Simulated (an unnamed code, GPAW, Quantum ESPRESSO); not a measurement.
## The valence band of BN as photoemission sees it

What would valence photoemission of BN look like, and what sets its shape?

From the literature, measured:
- Band energy, LA(T) phonon-assisted indirect exciton emission line: 5.86 eV (photoluminescence; HPHT-grown crystal; 8 K; phonon-assisted exciton emission line, not the gap; lies below the indirect exciton by a phonon energy). “Spontaneous emission of color centers at 4eV in hexagonal boron nitride under hydrostatic pressure”, 2019, arxiv:1905.07985.
- Band energy, S4 emission line, indirect exciton with LO phonon emission at T point: 5.76 eV (photoluminescence, 6.22 eV excitation; as-exfoliated hBN crystal; 10 K; Phonon-assisted exciton emission line, below the indirect exciton (~5.96 eV) by an LO phonon energy; not the gap; assignment from literature). “Deep-ultraviolet electroluminescence and photocurrent generation in graphene/hBN/graphene heterostructures”, 2021, pmc:8654827.

Method: DFT, PBE, plane-wave PAW, default files, scalar-relativistic, in the first sound run; inputs show where later runs differ, in the unnamed code, Quantum ESPRESSO 7.5 and GPAW 26.7.0.

Report form: the programs' logs are mostly left out.

The database entry behind the starting cell differs from later determinations by our own check (about 0.3 % short, minor phase), so it need not match the best structure at ambient conditions.

### 1. The starting structure

Symmetry: P6_3/mmc, No. 194, hexagonal system. Conventional cell: a = 2.498 Å, b = 2.498 Å, c = 6.636 Å, α = 90.00°, β = 90.00°, γ = 120.00°. Nearest to N lie 3 B at 1.44 Å. Nearest to B lie 3 N at 1.44 Å. Farther neighbours and most contacts between anions are not listed.

As a file:

```cif
data_structure
_symmetry_space_group_name_H-M 'P 1'
_symmetry_Int_Tables_number 1
_cell_length_a 2.4982
_cell_length_b 2.4982
_cell_length_c 6.6357
_cell_angle_alpha 90.000
_cell_angle_beta 90.000
_cell_angle_gamma 120.000
_cell_volume 35.87
loop_
_atom_site_label
_atom_site_type_symbol
_atom_site_fract_x
_atom_site_fract_y
_atom_site_fract_z
_atom_site_occupancy
N1 N 0.66667 0.33333 0.25000 1
N2 N 0.33333 0.66667 0.75000 1
B3 B 0.66667 0.33333 0.75000 1
B4 B 0.33333 0.66667 0.25000 1
```

### 2. The base run

The base run gives the projected DOS, from which the spectra are built. The DOS is taken on a denser mesh than the density.

The input, input.yaml:

```yaml
crystal:
  lattice:
    - [2.49824, 0.0, 0.0]
    - [-1.24912, 2.1635393048, 0.0]
    - [0.0, 0.0, 6.6357]
  atoms:
    - { symbol: "N", position: [0.6666666667, 0.3333333333, 0.25] }
    - { symbol: "N", position: [0.3333333333, 0.6666666667, 0.75] }
    - { symbol: B, position: [0.6666666667, 0.3333333333, 0.75] }
    - { symbol: B, position: [0.3333333333, 0.6666666667, 0.25] }
kpoints:
  mp_grid: { grid: [12, 12, 4] }
  band_path:
    path:
      - [[0.0, 0.0, 0.0], [0.5, 0.0, 0.0], [0.333333, 0.333333, 0.0], [0.0, 0.0, 0.0], [0.0, 0.0, 0.5], [0.5, 0.0, 0.5], [0.333333, 0.333333, 0.5], [0.0, 0.0, 0.5]]
      - [[0.5, 0.0, 0.5], [0.5, 0.0, 0.0]]
      - [[0.333333, 0.333333, 0.5], [0.333333, 0.333333, 0.0]]
    npoints: 10
scf:
  occupations: { method: fermi_dirac, width: 0.02 }
  n_extra_bands: 12
hamiltonian:
  xc: pbe
  pseudopotentials: { kind: paw }
output:
  forces: true
  stress: true
  dos:
    projected: true
    de: 0.05
    e_range: [-36, 12]
    nscf_kmesh: { grid: [24, 24, 8] }
  fatbands: true
  write_density: true
  write_potential: true
  elf: true
  volumetric_format: npy
```

Run with:

```bash
> dft run input.yaml --threads 4 --pin off --max-ram 12288MiB --backend cpu --events-out ev --progress --plain --runs-dir out
```

The job ended after 7.4 s (4 threads of Intel Xeon Platinum 8259CL at 2.50GHz (Skylake/Cascade Lake), shared host; peak memory 0.43 GiB).

Numbers from this step:

| Property | Result |
| --- | --- |
| free energy | -1084.8019 eV |
| Fermi energy | 6.955 eV |
| symmetry operations | 24 |
| pressure | 5.074 GPa |
| gap on the k-mesh | 4.295 eV |
| zero of energy | valence-band maximum |
| share of occupied states in no projected shell | 0.0049 of the occupied states in the window |
| gap on the path | 4.252 eV |
| least direct gap on the path | 4.664 eV |
| valence top on path | 0.043 eV |

Electronic bands along the path, in eV, zero at the valence-band maximum; v1 is the highest filled band, c1 the lowest empty one:

```tsv
point	v4	v3	v2	v1	c1	c2
Γ	-1.32	-1.32	-1.28	-1.28	5.27	10.35
halfway	-4.60	-2.96	-2.90	-2.67	7.11	8.84
M	-4.16	-4.09	-1.45	-0.43	4.29	5.67
halfway	-5.51	-5.43	-1.01	-0.17	4.53	5.49
K	-7.15	-7.15	-0.08	-0.08	4.88	4.88
halfway	-4.08	-3.93	-3.88	-2.23	7.79	8.45
Γ	-1.32	-1.32	-1.28	-1.28	5.27	10.35
halfway	-1.31	-1.31	-1.29	-1.29	5.97	9.45
A	-1.30	-1.30	-1.30	-1.30	7.64	7.64
halfway	-3.71	-3.71	-2.93	-2.93	8.23	8.23
L	-4.12	-4.12	-0.92	-0.92	4.76	4.76
halfway	-5.47	-5.47	-0.55	-0.55	4.81	4.81
H	-7.16	-7.16	0.00	0.00	4.66	4.66
halfway	-3.91	-3.91	-3.22	-3.22	8.02	8.02
A	-1.30	-1.30	-1.30	-1.30	7.64	7.64
jump to L	-4.12	-4.12	-0.92	-0.92	4.76	4.76
halfway	-4.15	-4.10	-1.29	-0.57	4.38	5.35
M	-4.16	-4.09	-1.45	-0.43	4.29	5.67
jump to H	-7.16	-7.16	0.00	0.00	4.66	4.66
halfway	-7.15	-7.15	-0.04	-0.04	4.77	4.77
K	-7.15	-7.15	-0.08	-0.08	4.88	4.88
```

Of the projections kept (N s, N p, B s, B p, not projected), the largest for each band there; the rest of the weight can lie on other orbitals:

```tsv
point	v4	v3	v2	v1	c1	c2
Γ	N p 0.77	N p 0.77	N p 0.78	N p 0.78	not projected 0.39	B p 0.50
M	N p 0.66	N p 0.66	N p 0.78	N p 0.94	B p 0.90	B p 0.76
K	N p 0.70	N p 0.70	N p 0.96	N p 0.96	B p 0.96	B p 0.96
Γ	N p 0.77	N p 0.77	N p 0.78	N p 0.78	not projected 0.39	B p 0.50
A	N p 0.78	N p 0.78	N p 0.78	N p 0.78	not projected 0.30	not projected 0.30
L	N p 0.66	N p 0.66	N p 0.85	N p 0.85	B p 0.82	B p 0.82
```

The DOS has structure finer than the step of the table below, so its rows give means over 1 eV, whole bins alone (the curve runs from -19.3 to 14.1 eV). Peaks (eV: height): total -14.6: 2.75, -4.2: 2.78, 11.6: 3.36, 12.9: 2.55; N 2p -8.1: 1.28, -4.2: 1.80, -3.3: 1.21, -1.4: 1.26; B 2p -14.6: 1.02, -4.1: 0.877, 4.8: 1.28, 11.6: 1.60; B 2s -17.5: 0.280, 10.2: 0.435, 12.1: 0.330, 13.5: 0.484; N 2s -14.6: 1.55, 11.6: 0.346.

The DOS by E, zero at the valence-band maximum; means over each step; values in states/eV/cell:

```tsv
E (eV)	total	N 2p	B 2p	B 2s	N 2s
-18	0.138	0.00140	0.00841	0.0540	0.0734
-17	0.788	0.0266	0.142	0.216	0.397
-16	0.907	0.0434	0.261	0.141	0.452
-15	1.50	0.0396	0.527	0.105	0.809
-14	0.672	0.00558	0.259	0.0152	0.386
-13	0	0	0	0	0
-12	0	0	0	0	0
-11	0	0	0	0	0
-10	0	0	0	0	0
-9	0.459	0.310	0.0467	0.0918	0.00650
-8	1.34	0.864	0.243	0.188	0.0373
-7	0.817	0.532	0.119	0.123	0.0386
-6	1.08	0.683	0.228	0.122	0.0337
-5	1.50	0.943	0.420	0.0952	0.0291
-4	2.12	1.38	0.652	0.0587	0.0193
-3	1.58	1.08	0.461	0.0283	0.0103
-2	1.45	1.06	0.373	0.00881	0.00423
-1	1.19	0.984	0.200	2.6e-4	6.1e-4
0	0.457	0.431	0.0226	2.6e-5	5.3e-5
1	0	0	0	0	0
2	0	0	0	0	0
3	0	0	0	0	0
4	0.0496	0.00248	0.0442	0	4.4e-5
5	1.06	0.102	0.917	0.00229	0.00300
6	0.916	0.174	0.614	0.0277	0.0268
7	0.828	0.178	0.435	0.0456	0.0534
8	0.721	0.178	0.338	0.0428	0.0530
9	0.667	0.144	0.264	0.0744	0.0609
10	1.13	0.119	0.320	0.288	0.201
11	1.35	0.125	0.399	0.312	0.217
12	2.38	0.271	0.838	0.288	0.222
13	2.16	0.257	0.482	0.359	0.133
```

Simulated valence spectra by photon energy, shown to 13 eV, since a deeper line would dwarf them at some energies; the 100 % can be that line's tail at the edge; this run's widths, added to any smearing of the DOS itself: Gaussian 0.45 eV, Lorentzian 0.1 eV. The intensity by binding energy, zero at the valence-band maximum; values in % of the maximum within 13 eV:

```tsv
binding energy (eV)	21.2 eV	60 eV	150 eV	1486.7 eV	8047.8 eV
-1.0	0.871	0.924	0.929	0.785	0.484
-0.5	2.40	2.58	2.57	1.93	0.891
0.0	24.2	26.4	26.1	18.1	6.25
0.5	51.8	55.6	54.8	37.7	12.9
1.0	55.8	58.4	57.3	39.5	13.9
1.5	68.3	70.1	68.6	47.9	18.0
2.0	67.4	68.4	67.1	49.0	21.7
2.5	68.3	68.9	68.0	52.4	26.9
3.0	71.1	71.5	70.9	57.6	33.2
3.5	76.7	76.9	76.6	64.9	40.5
4.0	97.7	97.6	97.4	84.4	54.7
4.5	80.4	81.3	82.6	80.4	61.5
5.0	65.7	67.5	70.3	77.9	68.9
5.5	54.3	56.9	60.6	74.1	71.0
6.0	45.4	49.0	53.5	72.2	74.2
6.5	38.8	43.3	48.6	72.0	78.2
7.0	34.7	39.3	44.8	70.2	79.0
7.5	35.7	40.1	45.5	70.8	79.7
8.0	60.8	66.2	72.6	97.7	99.1
8.5	52.0	58.1	64.2	85.8	84.6
9.0	15.7	17.8	19.9	27.0	26.6
9.5	1.51	1.73	1.98	3.15	3.58
10.0	0.703	0.837	1.01	1.97	2.52
10.5	0.458	0.580	0.751	1.78	2.46
11.0	0.334	0.466	0.659	1.88	2.75
11.5	-	0.417	0.654	2.20	3.37
12.0	-	0.415	0.732	2.84	4.46
12.5	-	0.471	0.936	4.08	6.54
```

Maxima picked by a test of local sharpness, so broad peaks and shoulders can be missing; peaks within 0.45 eV of a curve's cut are left out. Valence peaks, by row:

```tsv
photon energy (eV)	binding energy (eV)	height (% of the maximum within 13 eV)	main shell	its share (%)
21.2	8.113	63.26	N 2p	83.78
21.2	4.113	100	N 2p	80.32
21.2	1.613	69.32	N 2p	86.72
60	14.61	50.12	N 2s	75.79
60	8.113	68.97	N 2p	84.98
60	4.113	100	N 2p	88.82
60	1.613	70.9	N 2p	93.75
150	14.61	131	N 2s	90.93
150	8.113	75.45	N 2p	76.99
150	4.113	100	N 2p	88.02
150	1.613	69.41	N 2p	94.9
1487	14.61	688.7	N 2s	97.4
1487	8.113	100	N 2p	39.76
1487	6.713	72.39	N 2s	34.88
1487	4.963	77.97	N 2p	51.38
1487	4.163	88.38	N 2p	67.81
8048	14.61	1136	N 2s	98.26
8048	8.063	100	B 2s	44.15
8048	6.813	80.09	N 2s	53.22
```

The intensity has structure finer than the step of the table below, so its rows give means over 1 eV, whole bins alone (the curve runs from -19.3 to 1.41 eV). Peaks (eV: height): N K -8.2: 64.0, -4.1: 99.9; N K, E along x -8.2: 95.7, -4.2: 115; N K, E along y -8.2: 95.7, -4.2: 115; N K, E along z -0.8: 194; B K -14.7: 88.7, -8.1: 37.6, -4.1: 100.0.

Shapes are the site's partial DOS without matrix elements, which overweights lines from ligand s bands. Intensity against emission energy less the core level's binding energy, zero at the valence-band maximum; means over each step; 7 of 8 lines; values in % of the unpolarised maximum:

```tsv
emission energy less the core level's binding energy (eV)	N K	N K, E along x	N K, E along y	N K, E along z	B K	B K, E along x	B K, E along y
-18	0.373	0.529	0.529	0.0605	3.38	4.82	4.82
-17	1.95	2.89	2.89	0.0815	21.6	31.9	31.9
-16	3.16	4.70	4.70	0.0788	41.4	61.9	61.9
-15	2.79	4.14	4.14	0.0868	74.6	112	112
-14	0.820	1.18	1.18	0.0935	43.7	65.4	65.4
-13	0.240	0.305	0.305	0.108	1.68	2.49	2.49
-12	0.300	0.383	0.383	0.134	0.348	0.485	0.485
-11	0.478	0.632	0.632	0.170	0.283	0.378	0.378
-10	1.48	2.10	2.10	0.225	0.504	0.692	0.692
-9	26.2	39.1	39.1	0.349	10.5	15.6	15.6
-8	58.0	86.7	86.7	0.572	33.0	49.3	49.3
-7	42.8	63.5	63.5	1.58	21.5	31.4	31.4
-6	52.2	70.7	70.7	15.3	36.8	41.6	41.6
-5	73.2	88.5	88.5	42.5	67.9	67.0	67.0
-4	95.4	108	108	71.0	94.1	92.1	92.1
-3	81.3	74.6	74.6	94.7	72.4	56.6	56.6
-2	78.5	51.7	51.7	132	57.1	35.1	35.1
-1	70.8	13.6	13.6	185	31.2	8.20	8.20
0	33.5	1.03	1.03	98.5	5.87	0.413	0.413
```

Shapes are the site's partial DOS without matrix elements, which overweights lines from ligand s bands. Emission peaks, by row:

```tsv
line	energy (eV)	height (%)
N K	-8.163	64.07
N K	-4.063	100
N K	-1.763	79.22
N K, E along x	-8.163	95.84
N K, E along x	-4.163	115.3
N K, E along y	-8.163	95.84
N K, E along y	-4.163	115.3
N K, E along z	-0.8128	194.5
B K	-14.66	89.03
B K	-8.063	37.69
B K	-4.063	100
B K, E along x	-14.66	133.5
B K, E along x	-8.063	56.34
B K, E along x	-4.163	100.7
B K, E along y	-14.66	133.5
B K, E along y	-8.063	56.34
B K, E along y	-4.163	100.7
B K, E along z	-3.013	104.8
```

Valence density in the ac plane at fractional y = 0.333, with atoms of N and B within 0.2 Å of it. It is the smooth field of the valence electrons, not physical close to the nuclei.

Ten even steps from '_' (0.0 e/Å³) to '@' (3.7 e/Å³), each cell a mean:
```
__________________________
__________________________
__________________________
................____......
::::::::::::::..........::
::::::::::::::::..__..::::
::::::::::::::........::::
..........................
__________________________
__________________________
__________________________
__________________________
__________________________
__________________________
______________........____
..______....::--====--::..
::........::==**%%%%##++--
::......::--**@@@@@@@@##==
::........--++%%@@@@%%**--
..______....::==++++==--::
____________............__
__________________________
__________________________
__________________________
```
Columns run along a (2.5 Å), rows up along c (6.6 Å). Atoms in or near the plane, at fractional coordinates: N at (0.67, 0.25), B at (0.67, 0.75).

ELF in the ac plane at fractional y = 0.333, with atoms of N and B within 0.2 Å of it. It is the smooth field of the valence electrons, not physical close to the nuclei.

Ten even steps from '_' (0.00) to '@' (0.83), each cell a mean:
```
__________________________
::::::::::::::::......::::
++++++++++++==--------==++
############**==::::--++##
%%%%##%%%%%%##--____..**%%
@@%%%%%%@@@@##::______++@@
@@%%##%%%%%%##--____..**%%
############**==....--++##
****++****++++==------==++
--------------::::::::::--
__........________________
__________________________
____________....::::......
::......::--==++****++++--
++--::::==**%%%%%%%%%%%%##
##==--==**%%@@@@@@@@@@@@@@
%%++--==%%@@@@%%++++##@@@@
@@**--++%%@@@@++..__==%%@@
@@**--==%%@@@@##----**@@@@
##++--==##@@@@@@%%%%@@@@@@
**--::--++##%%@@@@@@@@%%##
--......::==****######**++
__________..::::----::::..
__________________________
```
Columns run along a (2.5 Å), rows up along c (6.6 Å). Atoms in or near the plane, at fractional coordinates: N at (0.67, 0.25), B at (0.67, 0.75).

Electrostatic potential energy in the ac plane at fractional y = 0.333, with atoms of N and B within 0.2 Å of it. With pseudopotentials it is smooth inside the atoms' cores, unlike the true potential.

Ten even steps from '_' (-52 eV) to '@' (10 eV), each cell a mean:
```
@@@@@@@@@@@@@@@@@@@@@@@@@@
@@@@@@@@@@@@@@@@@@@@@@@@@@
@@@@@@@@@@@@@@%%%%%%%%@@@@
@@@@@@@@@@%%%%**++++**##%%
%%%%%%%%%%##++::..__::==##
%%##########==________::**
%%%%%%%%%%##==..______--**
%%@@@@@@@@%%##++====++**%%
@@@@@@@@@@@@%%%%####%%%%@@
@@@@@@@@@@@@@@@@@@@@@@@@@@
@@@@@@@@@@@@@@@@@@@@@@@@@@
@@@@@@@@@@@@@@@@@@@@@@@@@@
@@@@@@@@@@@@@@@@@@@@@@@@@@
@@@@@@@@@@@@@@@@@@@@@@@@@@
@@@@@@@@@@@@@@@@@@@@@@@@@@
@@@@%%%%@@@@%%##++++**%%@@
%%%%%%%%%%%%++::____::==##
%%##########--________::**
%%%%####%%##==..______--**
%%%%%%%%%%%%##++====++##%%
@@@@@@@@@@@@@@@@%%%%%%@@@@
@@@@@@@@@@@@@@@@@@@@@@@@@@
@@@@@@@@@@@@@@@@@@@@@@@@@@
@@@@@@@@@@@@@@@@@@@@@@@@@@
```
Columns run along a (2.5 Å; values clipped at the 3rd and 97th percentile), rows up along c (6.6 Å). Atoms in or near the plane, at fractional coordinates: N at (0.67, 0.25), B at (0.67, 0.75).

Recipe: projected DOS times atomic cross section and asymmetry factor (unpolarised light, 45° from the beam), occupied states only, Fermi edge at 20 K, a Lorentzian width of 0.1 eV growing by 0 eV per eV of binding energy, and a resolution of 0.45 eV. Curves are cut 10 eV under the photon energy, above any shell that the free atom's threshold puts out of reach, or at the lower edge of the window: 11.2 eV at 21.2 eV, 19.3 eV at 60 eV, 19.3 eV at 150 eV, 19.3 eV at 1486.7 eV and 19.3 eV at 8047.8 eV. Matrix elements of the solid and inelastic losses aren't modelled, nor non-dipole terms, which matter above 3 keV.

Share of each shell in the spectrum's area (%), by photon energy:

```tsv
shell	21.2 eV	60 eV	150 eV	1486.7 eV	8047.8 eV
N 2s	0.0	13.0	31.6	73.3	86.9
N 2p	84.4	74.9	57.2	16.2	3.8
B 2s	1.7	4.8	7.2	9.8	9.2
B 2p	13.9	7.3	4.0	0.7	0.1
```

Cross sections used, in Mb an electron:

```tsv
shell	21.2 eV	60 eV	150 eV	1486.7 eV	8047.8 eV
N 2s	-	0.42	0.12	5.8e-4	4.1e-6
N 2p	3.1	0.61	0.053	2.8e-5	3.6e-8
B 2s	0.80	0.29	0.050	1.4e-4	7.9e-7
B 2p	1.6	0.12	0.0076	2.4e-6	2.6e-9
```

At this lattice the functional leaves a pressure of 5.1 GPa, which widens the bands against the functional's own equilibrium.

### 3. With LDA

This step: DFT, LDA, plane-wave PAW, default files, scalar-relativistic (unnamed code).

The run is repeated with LDA on the same cell, to see how much the levels hang on the functional.

input.yaml: that of step 2 with these lines changed.

```diff
@@ -22,3 +22,3 @@
 hamiltonian:
-  xc: pbe
+  xc: lda
   pseudopotentials: { kind: paw }
@@ -33,5 +33 @@
   fatbands: true
-  write_density: true
-  write_potential: true
-  elf: true
-  volumetric_format: npy
```

Wall time 3.1 s (4 threads); peak memory 0.39 GiB; 11 s of CPU time.

Numbers from this step:

* free energy: -1052.6885 eV
* Fermi energy: 6.573 eV
* pressure: -2.941 GPa
* gap on the k-mesh: 4.102 eV
* share of occupied states in no projected shell: 0.0048 of the occupied states in the window
* gap on the path: 4.055 eV
* least direct gap on the path: 4.523 eV
* valence top on path: 0.0473 eV

The electronic bands at the labelled points (eV, zero at the valence-band maximum; v1 is the highest filled band, c1 the lowest empty one):

```tsv
point	v4	v3	v2	v1	c1	c2
Γ	-1.33	-1.33	-1.29	-1.29	4.95	10.06
halfway	-4.70	-2.97	-2.92	-2.69	6.79	8.66
M	-4.17	-4.10	-1.49	-0.43	4.10	5.55
halfway	-5.49	-5.42	-1.04	-0.17	4.36	5.38
K	-7.05	-7.05	-0.09	-0.09	4.75	4.75
halfway	-4.17	-3.93	-3.88	-2.24	7.46	8.29
Γ	-1.33	-1.33	-1.29	-1.29	4.95	10.06
halfway	-1.32	-1.32	-1.29	-1.29	5.67	9.19
A	-1.31	-1.31	-1.31	-1.31	7.37	7.37
halfway	-3.78	-3.78	-2.94	-2.94	8.01	8.01
L	-4.14	-4.14	-0.94	-0.94	4.59	4.59
halfway	-5.46	-5.46	-0.56	-0.56	4.66	4.66
H	-7.06	-7.06	0.00	0.00	4.52	4.52
halfway	-3.92	-3.92	-3.27	-3.27	7.83	7.83
A	-1.31	-1.31	-1.31	-1.31	7.37	7.37
jump to L	-4.14	-4.14	-0.94	-0.94	4.59	4.59
halfway	-4.16	-4.11	-1.32	-0.57	4.19	5.21
M	-4.17	-4.10	-1.49	-0.43	4.10	5.55
jump to H	-7.06	-7.06	0.00	0.00	4.52	4.52
halfway	-7.05	-7.05	-0.04	-0.04	4.64	4.64
K	-7.05	-7.05	-0.09	-0.09	4.75	4.75
```

Of the projections kept (N s, N p, B s, B p, not projected), the largest for each band there; the rest of the weight can lie on other orbitals:

```tsv
point	v4	v3	v2	v1	c1	c2
Γ	N p 0.77	N p 0.77	N p 0.78	N p 0.78	not projected 0.40	B p 0.48
M	N p 0.66	N p 0.66	N p 0.77	N p 0.94	B p 0.90	B p 0.75
K	N p 0.70	N p 0.70	N p 0.96	N p 0.96	B p 0.96	B p 0.96
Γ	N p 0.77	N p 0.77	N p 0.78	N p 0.78	not projected 0.40	B p 0.48
A	N p 0.77	N p 0.77	N p 0.77	N p 0.77	not projected 0.32	not projected 0.32
L	N p 0.66	N p 0.66	N p 0.85	N p 0.85	B p 0.81	B p 0.81
```

Side by side:

```tsv
quantity	this run	base run	difference
gap on the path (eV)	4.0548	4.2516	-0.197
least direct gap on the path (eV)	4.5231	4.6636	-0.140
gap on the k-mesh (eV)	4.1021	4.2946	-0.193
```

One result that differs is the gap on the path, 4.05 eV against 4.25 eV.

At this level the gap is 4.05 eV on the path.

(Continued in part 2 of 2.)

[Logs are printed without paths, hosts, clocks, repeated set-up lines and the standing remarks that a program may print on its own settings, such as how far it seeks lower states.]

[Hosts, paths, dates, database ids (printed as entryN), source tags and the programs' standing remarks are cut or masked in the printed files.]

[Maps of the electrostatic potential energy from the unnamed code leave out the sawtooth potential of an applied field or a dipole correction, so their vacuum need not be flat; work functions include it.]

[Peak lists hold at most the 14 tallest peaks of each spectrum; further lines can be left out.]
